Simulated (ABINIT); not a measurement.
Two runs on BN (P6_3/mmc).

The structure is hexagonal, space group P6_3/mmc (No. 194). Conventional cell: a = 2.504 Å, b = 2.504 Å, c = 6.661 Å, α = 90.00°, β = 90.00°, γ = 120.00°. Nearest to B lie 3 N at 1.45 Å. Nearest to N lie 3 B at 1.45 Å. Farther neighbours and most contacts between anions are not listed.

```cif
data_structure
_symmetry_space_group_name_H-M 'P 1'
_symmetry_Int_Tables_number 1
_cell_length_a 2.5040
_cell_length_b 2.5040
_cell_length_c 6.6612
_cell_angle_alpha 90.000
_cell_angle_beta 90.000
_cell_angle_gamma 120.000
_cell_volume 36.17
loop_
_atom_site_label
_atom_site_type_symbol
_atom_site_fract_x
_atom_site_fract_y
_atom_site_fract_z
_atom_site_occupancy
B1 B 0.33333 0.66667 0.25000 1
B2 B 0.66667 0.33333 0.75000 1
N3 N 0.33333 0.66667 0.75000 1
N4 N 0.66667 0.33333 0.25000 1
```

The cell and positions come from the Crystallography Open Database and are kept as given unless a step says otherwise.

The first (ABINIT, G0W0 on PBE, norm-conserving files, 6×6×2 mesh, 102 bands, screening to 163.3 eV, Godby-Needs plasmon pole) moved the gap on the mesh from 4.31 eV to 5.62 eV.

**Question.** What gap does the second give (ABINIT, evGW0 on PBE, norm-conserving files, 6×6×2 mesh, 102 bands, screening to 163.3 eV, Godby-Needs plasmon pole, carried to self-consistency)?

5.83 eV, that is +0.21 eV from the first. Updating the levels in G widens the gap a little.

The 6×6×2 mesh is coarse for this cell, which bears on the long-range parts of exchange and screening.

Measured cost of this study's runs, whether or not they are used above (ABINIT, PBE, BN, 4 atoms, cutoff 36 Ha), all on 8 MPI ranks of Arm Neoverse V1, shared host:

| run | k-mesh | bands | screening cutoff | frequencies | runs | wall time |
| --- | --- | --- | --- | --- | --- | --- |
| SCF | 9×9×4 | – | – | – | 1 | 7.9 s |
| states at fixed density | 6×6×2 | 110 | – | – | 1 | 27 s |
| screening | 6×6×2 | 102 | 6 Ha | plasmon pole | 1 | 15 s |
| G0W0 self-energy | 6×6×2 | 102 | 6 Ha | plasmon pole | 1 | 7.9 s |
| evGW0 self-energy, one cycle | 6×6×2 | 102 | 6 Ha | plasmon pole | 3 | 2.7 min each |

Each time is that of one step. Some steps read the files of earlier runs, which need not all be listed here.

[Paths, hosts, dates, memory and timing lines, banners, echoed tables and standing remarks are left out of the program output.]

[Logs are printed without paths, hosts, clocks, repeated set-up lines and the standing remarks that a program may print on its own settings, such as how far it seeks lower states.]

[Runs of the session that timed out or met a known fault of the program may be left out.]

[Hosts, paths, dates, database ids (printed as entryN), source tags and the programs' standing remarks are cut or masked in the printed files.]

[G0W0 gaps are taken among the corrected bands and points alone; a level outside them can change the order at an edge.]

[Where the unnamed code stands beside ABINIT at settings called matched, ABINIT's density can come from a denser mesh and the files from another edition; pairs whose starting gaps differed by over 0.03 eV were left out, so agreement reads better than it is.]
